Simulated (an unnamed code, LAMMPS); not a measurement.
## How settings change the result for amorphous polythiophene (as short chains C30S7H20) at 400 K (114 atoms)

One fixed geometry of amorphous polythiophene (as short chains C30S7H20) at 400 K (114 atoms) is solved on a ladder of settings. A setting counts as converged where the r.m.s. difference of forces stays under 1 % of the r.m.s. force.

Method: Kohn-Sham DFT, PBE+D4, PAW (set soft_2), plane waves, in the unnamed code.

## Step 1: The structure

The cell holds 114 atoms: 60 C, 14 S and 40 H. Cell: a = 11.615 Å, b = 11.615 Å, c = 11.615 Å, α = 90.0°, β = 90.0°, γ = 90.0°. 2 polythiophene chains of 7 units with methyl end groups placed at random, at 1.28 g/cm³; overlaps pushed apart, then 20 ps at 800 K with MMFF94 bonds, angles, torsions, charges and radii (Halgren, J. Comput. Chem. 17, 490 (1996)) in harmonic and 12-6 forms. Snapshot after 30 ps at 400 K and fixed volume.

Limits known from the start: The network of contacts between molecules at the start is that of the classical potential that made the cell, and needn't be the one that DFT or experiment would give. The density was typed from a rule of thumb and may lie off the real one at this temperature. Only the Γ point is sampled in the main run, in a cell whose shortest periodic width is 12 Å.

## Step 2: Making the structure

A classical potential makes the cell.

This step: classical MD, MMFF94 bonds, angles, torsions, charges and radii (Halgren, J. Comput. Chem. 17, 490 (1996)) in harmonic and 12-6 forms; charges of ions scaled by 0.8 (LAMMPS 22 Jul 2025 - Update 4).

Input file in.lmp:

```
# amorphous polythiophene
units real
atom_style full
boundary p p p
bond_style harmonic
angle_style harmonic
dihedral_style opls
improper_style harmonic
special_bonds lj 0 0 0.5 coul 0 0 0.75
read_data data.lmp
neigh_modify delay 0 every 1 check yes one 4000
comm_modify cutoff 12.0
timestep 0.5
thermo_style custom step time temp pe press density
thermo_modify norm yes
# push overlapping molecules apart
pair_style soft 2.6
pair_coeff * * 0.0
variable a equal ramp(1,60)
fix ad all adapt 1 pair soft a * * v_a
velocity all create 800 828496 mom yes dist gaussian
fix lim all nve/limit 0.03
fix lan all langevin 800 800 50 828497 zero yes
thermo 1000
run 3000 post no
unfix ad
pair_style lj/cut/coul/long 9.0
pair_modify mix arithmetic tail yes
pair_coeff 1 1 0.0678 3.3680   # C
pair_coeff 2 2 0.0678 3.5860   # C
pair_coeff 3 3 0.2681 3.7370   # S
pair_coeff 4 4 0.0216 2.5400   # H
kspace_style pppm 1.0e-4
thermo 100
# [... 16 lines left out ...]
compute msd all msd com yes
thermo 7500
fix md all nvt temp 400 400 100
run 30000 post no
print "== T400: mean square displacement over the hold $(c_msd[4]:%.2f) A^2"
unfix md
uncompute msd
write_dump all custom T400.dump id type xs ys zs modify sort id
```

The run is started by

```sh
$ lmp -in in.lmp -log none -nocite
```

Numbers of over 12 decimals in the logs are rounded to 6 here.

What it wrote:

```text
LAMMPS (22 Jul 2025 - Update 4)
Reading data file ...
  orthogonal box = (0 0 0) to (11.61522 11.61522 11.61522)
  114 atoms
  orthogonal box = (0 0 0) to (11.61522 11.61522 11.61522)
  126 bonds
  206 angles
  272 dihedrals
  56 impropers
   Step          Time           Temp          PotEng         Press         Density
         0   0              800            1.3624259     -2591.6354      1.2819984
      1000   500            785.24718      3.2930611      5215.344       1.2819984
      2000   1000           637.19085      2.717517      -2347.7009      1.2819984
      3000   1500           680.95858      2.6947718     -1020.2517      1.2819984
WARNING: Bond/angle/dihedral extent > half of periodic box length
PPPM initialization ...
  G vector (1/distance) = 0.26483633
  grid = 5 5 5
  estimated relative force accuracy = 1.2133539e-05
WARNING: Bond/angle/dihedral extent > half of periodic box length
   Step          Time           Temp          PotEng         Press         Density
      3000   1500           680.95858      3.5995597      32477.073      1.2819984
      3100   1550           680.95858      0.22948235     10657.733      1.2819984
[... 14 lines left out ...]
WARNING: Bond/angle/dihedral extent > half of periodic box length
   Step          Time           Temp          PotEng         Press         Density
      2000   1000           762.62415      2.1859868      18665.863      1.2819984
[... 5 lines left out ...]
WARNING: Bond/angle/dihedral extent > half of periodic box length
WARNING: Bond/angle/dihedral extent > half of periodic box length
   Step          Time           Temp          PotEng         Press         Density
[... 4 lines left out ...]
WARNING: Bond/angle/dihedral extent > half of periodic box length
WARNING: Bond/angle/dihedral extent > half of periodic box length
   Step          Time           Temp          PotEng         Press         Density
[... 2 lines left out ...]
     52500   51500          397.60298      1.176089       1888.3334      1.2819984
     60000   59000          405.76487      1.098026       18496.987      1.2819984
     67500   66500          395.47371      1.0043644      6672.6698      1.2819984
     72000   71000          377.58035      1.0619765      11733.731      1.2819984
WARNING: Bond/angle/dihedral extent > half of periodic box length
== T400: mean square displacement over the hold 0.95 A^2
```

The input also reads data.lmp (atoms, bonds and types; not printed here).

## Step 3: Plane-wave single point

The first run fixes the reference, at a cutoff of 420 eV.

Input file input.yaml:

```yaml
crystal:
  lattice:
    - [11.61522, 0.0, 0.0]
    - [0.0, 11.61522, 0.0]
    - [0.0, 0.0, 11.61522]
  atoms:
    - { symbol: C, position: [0.74713, 0.31738, 0.45301] }
    - { symbol: C, position: [0.84709, 0.28479, 0.3764] }
    - { symbol: C, position: [0.86717, 0.18917, 0.3123] }
    - { symbol: C, position: [0.97511, 0.18652, 0.26298] }
    - { symbol: C, position: [0.0318, 0.28434, 0.28364] }
    - { symbol: S, position: [0.9755, 0.36405, 0.39128] }
    - { symbol: C, position: [0.1286, 0.33304, 0.22157] }
    - { symbol: C, position: [0.20764, 0.41986, 0.25331] }
    - { symbol: C, position: [0.29837, 0.43576, 0.17245] }
    - { symbol: C, position: [0.28522, 0.36583, 0.07657] }
    - { symbol: S, position: [0.15571, 0.28675, 0.08223] }
    - { symbol: C, position: [0.36871, 0.34301, 0.99813] }
    - { symbol: C, position: [0.47649, 0.38686, 0.97966] }
    - { symbol: C, position: [0.54055, 0.32565, 0.89589] }
    - { symbol: C, position: [0.47746, 0.24432, 0.84158] }
    - { symbol: S, position: [0.34423, 0.2471, 0.8951] }
    - { symbol: C, position: [0.5128, 0.16866, 0.75565] }
    - { symbol: C, position: [0.44314, 0.08534, 0.69881] }
    - { symbol: C, position: [0.51365, 0.02061, 0.61515] }
    - { symbol: C, position: [0.62748, 0.05597, 0.61687] }
    - { symbol: S, position: [0.65589, 0.175, 0.70072] }
    - { symbol: C, position: [0.71515, 0.00913, 0.55244] }
    - { symbol: C, position: [0.70316, 0.96242, 0.44488] }
    - { symbol: C, position: [0.80199, 0.89716, 0.41085] }
    - { symbol: C, position: [0.89077, 0.9101, 0.48716] }
    - { symbol: S, position: [0.85605, 0.00341, 0.59999] }
    - { symbol: C, position: [0.00186, 0.86001, 0.48715] }
    - { symbol: C, position: [0.06996, 0.82523, 0.57407] }
    - { symbol: C, position: [0.18508, 0.79446, 0.54681] }
    - { symbol: C, position: [0.20134, 0.79458, 0.42934] }
    - { symbol: S, position: [0.07499, 0.82721, 0.36257] }
    - { symbol: C, position: [0.30943, 0.7564, 0.37914] }
    - { symbol: C, position: [0.33304, 0.76314, 0.26661] }
    - { symbol: C, position: [0.44397, 0.72649, 0.24262] }
    - { symbol: C, position: [0.49832, 0.66176, 0.3285] }
    - { symbol: S, position: [0.42218, 0.68778, 0.44948] }
    - { symbol: C, position: [0.59449, 0.5867, 0.32607] }
    - { symbol: H, position: [0.73059, 0.40606, 0.43171] }
    - { symbol: H, position: [0.67302, 0.2664, 0.44258] }
    - { symbol: H, position: [0.7656, 0.32096, 0.54036] }
    - { symbol: H, position: [0.80473, 0.12689, 0.29781] }
    - { symbol: H, position: [0.99809, 0.11786, 0.20529] }
    - { symbol: H, position: [0.20275, 0.45803, 0.33847] }
    - { symbol: H, position: [0.3663, 0.49274, 0.1828] }
    - { symbol: H, position: [0.50581, 0.46618, 0.02807] }
    - { symbol: H, position: [0.6283, 0.34793, 0.86736] }
    - { symbol: H, position: [0.35156, 0.0749, 0.70631] }
    - { symbol: H, position: [0.48061, 0.94861, 0.56586] }
    - { symbol: H, position: [0.61939, 0.96483, 0.39549] }
    - { symbol: H, position: [0.80552, 0.84164, 0.34554] }
    - { symbol: H, position: [0.02975, 0.82608, 0.66045] }
    - { symbol: H, position: [0.24791, 0.77502, 0.60937] }
    - { symbol: H, position: [0.2844, 0.81136, 0.19987] }
    - { symbol: H, position: [0.48002, 0.72572, 0.15614] }
    - { symbol: H, position: [0.62434, 0.55801, 0.24006] }
    - { symbol: H, position: [0.67361, 0.62718, 0.36871] }
    - { symbol: H, position: [0.57885, 0.51182, 0.3722] }
    - { symbol: C, position: [0.3406, 0.38526, 0.55669] }
    - { symbol: C, position: [0.35596, 0.28094, 0.48253] }
    - { symbol: C, position: [0.28484, 0.18884, 0.47284] }
    - { symbol: C, position: [0.31873, 0.1125, 0.38317] }
    - { symbol: C, position: [0.41286, 0.15304, 0.3248] }
    - { symbol: S, position: [0.46077, 0.28013, 0.38592] }
    - { symbol: C, position: [0.47352, 0.10875, 0.22409] }
    - { symbol: C, position: [0.57278, 0.14805, 0.17827] }
    - { symbol: C, position: [0.59714, 0.08872, 0.07916] }
    - { symbol: C, position: [0.51134, 0.00835, 0.04437] }
    - { symbol: S, position: [0.39972, 0.01678, 0.13671] }
    - { symbol: C, position: [0.5205, 0.91586, 0.9661] }
    - { symbol: C, position: [0.43891, 0.82952, 0.94805] }
    - { symbol: C, position: [0.47818, 0.74036, 0.87584] }
    - { symbol: C, position: [0.58964, 0.7641, 0.83712] }
    - { symbol: S, position: [0.64541, 0.89577, 0.87959] }
    - { symbol: C, position: [0.66201, 0.68988, 0.77547] }
    - { symbol: C, position: [0.70602, 0.68874, 0.66686] }
    - { symbol: C, position: [0.77638, 0.59621, 0.64117] }
    - { symbol: C, position: [0.79121, 0.5288, 0.73201] }
    - { symbol: S, position: [0.71036, 0.56936, 0.84856] }
    [... 30 atom lines left out ...]
    - { symbol: H, position: [0.20261, 0.93576, 0.83106] }
    - { symbol: H, position: [0.11586, 0.72566, 0.82254] }
    - { symbol: H, position: [0.0587, 0.54445, 0.95794] }
    - { symbol: H, position: [0.88249, 0.58952, 0.21611] }
    - { symbol: H, position: [0.96166, 0.49234, 0.13394] }
    - { symbol: H, position: [0.82525, 0.52288, 0.09439] }
kpoints:
  mp_grid: { grid: [1, 1, 1] }
hamiltonian:
  xc: pbe
  dispersion: d4
scf:
  occupations: { method: fermi_dirac, width: 0.05 }
output:
  forces: true
  stress: true
  populations: intrinsic
  dos:
    method: { smearing: { sigma: 0.15 } }
    de: 0.1
    projected: { site_lists: { C: [C], H: [H], S: [S] } }
  eigenvalues: true
  write_density: true
  write_potential: true
  volumetric_format: npy
  elf: true
```

The run is started by

```sh
$ dft run input.yaml --threads 4 --pin off --max-ram 8192MiB --backend cpu --events-out ev --progress --plain --runs-dir out
```

What it wrote:

```text
Engine: dft, aarch64-unknown-linux-gnu
Pseudopotentials: kind: paw
Pseudopotential: C, paw, valence charge 4, recommended cutoff 420 eV (normal), C.paw
Pseudopotential: S, paw, valence charge 6, recommended cutoff 420 eV (normal), S.paw
Pseudopotential: H, paw, valence charge 1, recommended cutoff 420 eV (normal), H.paw
[... 5 lines on functional and potentials left out ...]
Crystal: 114 atoms, lattice volume = 1567.048 Å³
Basis set: ecut = 420 eV, 30647 PW (Γ), exchange–correlation on 160×160×160 points (8 copies of the dense FFT grid, shifted against one another)
Bands: 296, of which v1, the nominal top of the filled ones, is band 182 counted from 1 (181 counted from 0)
Symmetry: 1 space group operations
Space group: P1 (ITA 1), of the structure as read, at distance tolerance 1.2e-4 Å
k-points: 1
[... 7 lines on functional and potentials left out ...]
Initial density: superposition of atomic densities (neutral atoms: chi_scale 0, normalization atom), corrected by the library's trained network
Initial wavefunctions: pseudopotential atomic-orbital guess
Functional: x = pbe(κ = 0.804, μ = 0.219515), c = pbe(β = 0.066725)
SCF iter   1: F=—  HF=-28317.344203 eV  |F-HF|=—  |Δ(HF+E_count)|=         —  Δρ=6.99e-3  dr2=1.54e0  ethr=1.77e-3  ⟨swp⟩=6.0  Hψ=1386  notcnv=0  defer=55
preconditioner: auto → Resta (q_TF=auto, 2.139 Å⁻¹)  ε∞=2.7  [insulator: Δε(μ)=1.489 eV  Ē_g=13.808 eV  σ=0.050 eV  W_gap=1.00  n_scr=250 (ndim 8)  ℏωp=17.9 eV  f_vac=0.220  D(μ)=0.00/eV (n_scr^D=0)  ε∞_Penn≈2.7]
SCF iter   2: F=—  HF=-28316.960910 eV  |F-HF|=—  |Δ(HF+E_count)|=   3.83e-1  Δρ=3.09e-3  dr2=1.32e-1  ethr=4.22e-4  ⟨swp⟩=2.0  Hψ=394  notcnv=0  defer=103
SCF iter   3: F=—  HF=-28316.959060 eV  |F-HF|=—  |Δ(HF+E_count)|=   1.85e-3  Δρ=1.31e-3  dr2=3.00e-2  ethr=3.62e-5  ⟨swp⟩=2.0  Hψ=330  notcnv=0  defer=103
SCF iter   4: F=—  HF=-28316.965045 eV  |F-HF|=—  |Δ(HF+E_count)|=   5.99e-3  Δρ=5.10e-4  dr2=7.02e-3  ethr=8.24e-6  ⟨swp⟩=2.0  Hψ=333  notcnv=0  defer=103
SCF iter   5: F=—  HF=-28316.965008 eV  |F-HF|=—  |Δ(HF+E_count)|=   3.75e-5  Δρ=1.72e-4  dr2=6.80e-4  ethr=1.93e-6  ⟨swp⟩=2.0  Hψ=360  notcnv=0  defer=103
SCF iter   6: F=—  HF=-28316.965254 eV  |F-HF|=—  |Δ(HF+E_count)|=   2.46e-4  Δρ=7.01e-5  dr2=1.17e-4  ethr=1.87e-7  ⟨swp⟩=2.0  Hψ=326  notcnv=0  defer=103
SCF iter   7: F=—  HF=-28316.965231 eV  |F-HF|=—  |Δ(HF+E_count)|=   2.30e-5  Δρ=2.97e-5  dr2=2.07e-5  ethr=3.20e-8  ⟨swp⟩=2.0  Hψ=363  notcnv=0  defer=103
SCF iter   8: F=—  HF=-28316.965669 eV  |F-HF|=—  |Δ(HF+E_count)|=   4.38e-4  Δρ=8.34e-6  dr2=1.52e-6  ethr=5.69e-9  ⟨swp⟩=2.0  Hψ=433  notcnv=0  defer=103
SCF iter   9: F=—  HF=-28316.965669 eV  |F-HF|=—  |Δ(HF+E_count)|=   2.76e-7  Δρ=3.40e-6  dr2=2.64e-7  ethr=4.17e-10  ⟨swp⟩=2.0  Hψ=360  notcnv=0  defer=103
SCF iter  10: F=-28316.965669 eV  HF=-28316.965669 eV  |F-HF|=1.70e-8  |Δ(HF+E_count)|=   3.75e-8  Δρ=1.21e-6  dr2=3.82e-8  ethr=2.75e-11  ⟨swp⟩=21.0  Hψ=2662  notcnv=0
SCF 1 converged in 10 iterations: F = -28316.965669 eV  dr2 = 3.82e-8
  greatest PAW one-centre occupation: 0.867 electrons in one spin orbital (limit 2), on the S atom at site 15 (counted from 0), in its partial waves of l = 0
WARN: The input density's exchange-correlation potential varies sharply where the density is thin. Do not read a vacuum level from v_tot or v_xc, or from such a field of the output density. On a cell that repeats whose density bears no net charge and no dipole along the vacuum's axis use v_es (v_loc + v_h of the components); [...]
SCF converged after 10 iterations
Free energy (F): -28316.965669 eV
Harris-Foulkes:  -28316.965669 eV  (|F-HF|=1.70e-8)
Internal energy: -28316.965667 eV  (E = F + TS)
E sigma→0 (E₀):  -28316.965668 eV
Entropy (-TS):   -0.000003 eV (-0.000 meV/atom)
Fermi energy:    2.496946 eV
--- Per-component energies (eV) ---
  E_band       = -2317.138631
  E_kinetic    = 7541.280949
  E_local      = -23253.976885  (includes V_loc(G=0)·N_el)
  E_nonlocal   = 2121.682377
  E_hartree    = 8519.341532
  E_xc         = -4601.591569
  E_vxc        = -5253.728432  (∫ρ·V_xc dr)
  E_paw        = -14392.395901  (= ΣΔE_a)
  E_vpaw       = -511.018762  (= ΣTr[D̂ρ^β])
  E_aug_tail   = -0.055252  (compensation charges beyond the density's cutoff)
  E_ewald      = -4241.237779
  E_disp       = -10.013138  (pairwise vdW)
  E_smearing   = -0.000003  (= −TS)
  E_closure    = -0.000000  (closes the sum)
  Σ components = -28316.965669   (vs F -28316.965669, Δ=0.00e0)
--- Forces (eV/Å), atoms counted from 1 ---
  atom   1  C      1.46906962     0.61816222    -2.18442065
  atom   2  C     -0.38012438     0.27010778     2.43390734
  atom   3  C     -0.47117691     0.70243919     0.61486674
  atom   4  C     -0.59856334    -1.35727535    -1.30122818
  atom   5  C      3.65610276     1.67033474    -0.73171766
  atom   6  S     -1.56439017     0.61786016    -0.07575269
  atom   7  C      0.55655372     0.48024454     0.25283949
  atom   8  C     -0.17101017    -0.92262062    -0.32703065
  atom   9  C     -2.74237363    -1.26843729     0.40746032
  atom  10  C     -1.91711086     0.65776309     2.16419819
  atom  11  S      0.67254154    -0.06961085     0.20053201
  atom  12  C      1.30939224     0.31199009    -1.83338131
  atom  13  C      2.01401533     1.78219306     0.93691829
  atom  14  C      1.22323300     2.19738405     0.75308627
[...]
atom 113  H      0.11452731     0.29979180     0.07950341
  atom 114  H     -0.77536079    -0.05423632    -0.15763574
  max |Σ_I F_I| component: 1.01e-4 eV/Å
--- Stress (GPa, compression-positive) ---
        3.746141      -0.754369      -2.147028
       -0.754369       3.020195       1.280023
       -2.147028       1.280023       4.401645
  P = ⅓ Tr σ = 3.7227 GPa (37.227 kbar)
--- Band table (eV) ---
  k-point 0: bands = ["-17.0271", "-16.8977", "-16.8711", "-16.7960", [... 280 levels ...], "9.8986", "9.9382", "9.9892", "10.0581", "10.0831", "10.1654", "10.2170", "10.2440", "10.3291", "10.3912", "10.4130", "10.4662"]
--- intrinsic populations: 114 sites ---
  site symbol       q [e]
     0      C      4.5585
     1      C      4.1245
     2      C      4.2215
[...]
113      H      0.8111
  spilling = -0.000000 (of n_electrons = 364.000000)
```

Run time: 36 s. Hardware: 4 threads of Arm Neoverse N1, shared host; peak memory 1.6 GiB.

The program notes that the exchange-correlation potential is rough where the density is thin.

Numbers from this run:

| Property | Result |
| --- | --- |
| free energy | -28316.9657 eV |
| free energy per atom | -248.3944 eV/atom |
| SCF cycles | 10 |
| pressure | 3.723 GPa |
| r.m.s. force component | 1.157 eV/Å |
| longest force | 4.238 eV/Å |
| Fermi energy | 2.497 eV |
| gap (highest filled to lowest empty level) | 1.397 eV |

The r.m.s. force component of 1.2 eV/Å and the pressure of 3.7 GPa set the scale for the differences below.

[end of part 1 of 3]

[Logs are printed without paths, hosts, clocks, repeated set-up lines and the standing remarks that a program may print on its own settings, such as how far it seeks lower states.]

[Hosts, paths, dates, database ids (printed as entryN), source tags and the programs' standing remarks are cut or masked in the printed files.]

[The MMFF94 radii named for the starting cell were scaled by 0.96; in molecules described by MMFF94, hydrogen bound to N, O or S took a small fixed 12-6 site in their place.]
